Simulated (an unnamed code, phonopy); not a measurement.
## NaH: static energy against volume, fitted and tested on a withheld row

System: NaH, 1 Na and 1 H in the cell, space group Fm-3m. From the study “NaH (Fm-3m) at temperature and pressure”.

Method: DFT LDA, scalar-relativistic, plane waves, PAW (unnamed code).

The table, with one value held back:

```tsv
volume (Å³/atom)	static energy (meV/atom)
12.086	4.72
12.268	2.74
12.325	2.24
12.569	0.68
12.817	0.00
13.071	?
13.329	1.18
```

Q: What static energy should the row at volume = 13.071 Å³/atom hold? Fit a suitable law to the other rows.

**Law.** Energy against volume follows the Birch–Murnaghan form, which is a polynomial in the Eulerian strain: third order, a cubic in t = (V/12.569)^(−2/3) − 1. In symbols, E = c0 + c1 t + c2 t² + c3 t³, with static energy in meV/atom.

**Fit.** Least squares on 6 rows gives c0 = 0.67682, c1 = 85.2528, c2 = 2554.5 and c3 = -208.71.

```tsv
volume (Å³/atom)	t	computed	fit	computed − fit
12.086	0.026468	4.72	4.719	0.001
12.268	0.016291	2.74	2.743	-0.003
12.325	0.013155	2.24	2.240	0.000
12.569	0	0.68	0.677	0.003
12.817	-0.012941	0.00	0.002	-0.002
13.329	-0.038383	1.18	1.180	0.000
```

The slope vanishes at t = -0.01665, so the minimum lies at V = 12.569 × (1 + t)^(−3/2) = 12.89 Å³/atom. There B = V d²E/dV² = (4/9)(1 + t)² (d²E/dt²) / V = 27.4 GPa.

**Prediction.** At volume = 13.071 Å³/atom, t = -0.025771, so the law predicts 0.180 meV/atom. The computed value is 0.18 meV/atom, within one unit of its last digit of the prediction. The row lies between fitted rows, so this is an interpolation. The miss is of the size of the rounding of the printed values.

Measured cost of this study's runs, whether or not they are used above (unnamed code, LDA, NaH, 2 atoms), all on 4 threads of Arm Neoverse V2, shared host:

| run | k-mesh | cutoff | q-mesh | runs | wall time |
| --- | --- | --- | --- | --- | --- |
| SCF | 6×6×6 | 420 eV | – | 1 | 0.21 s |
| cell relaxation | 8×8×8 | 420 eV | – | 4 | 0.45 to 0.99 s each |
| DFPT phonons and thermal expansion | 8×8×8 | 487.2 eV | 4×4×4 | 1 | 2.3 min |

[Logs are printed without paths, hosts, clocks, repeated set-up lines and the standing remarks that a program may print on its own settings, such as how far it seeks lower states.]

[Hosts, paths, dates, database ids (printed as entryN), source tags and the programs' standing remarks are cut or masked in the printed files.]

[A step with changed settings may run another functional than the one named; its input shows which.]
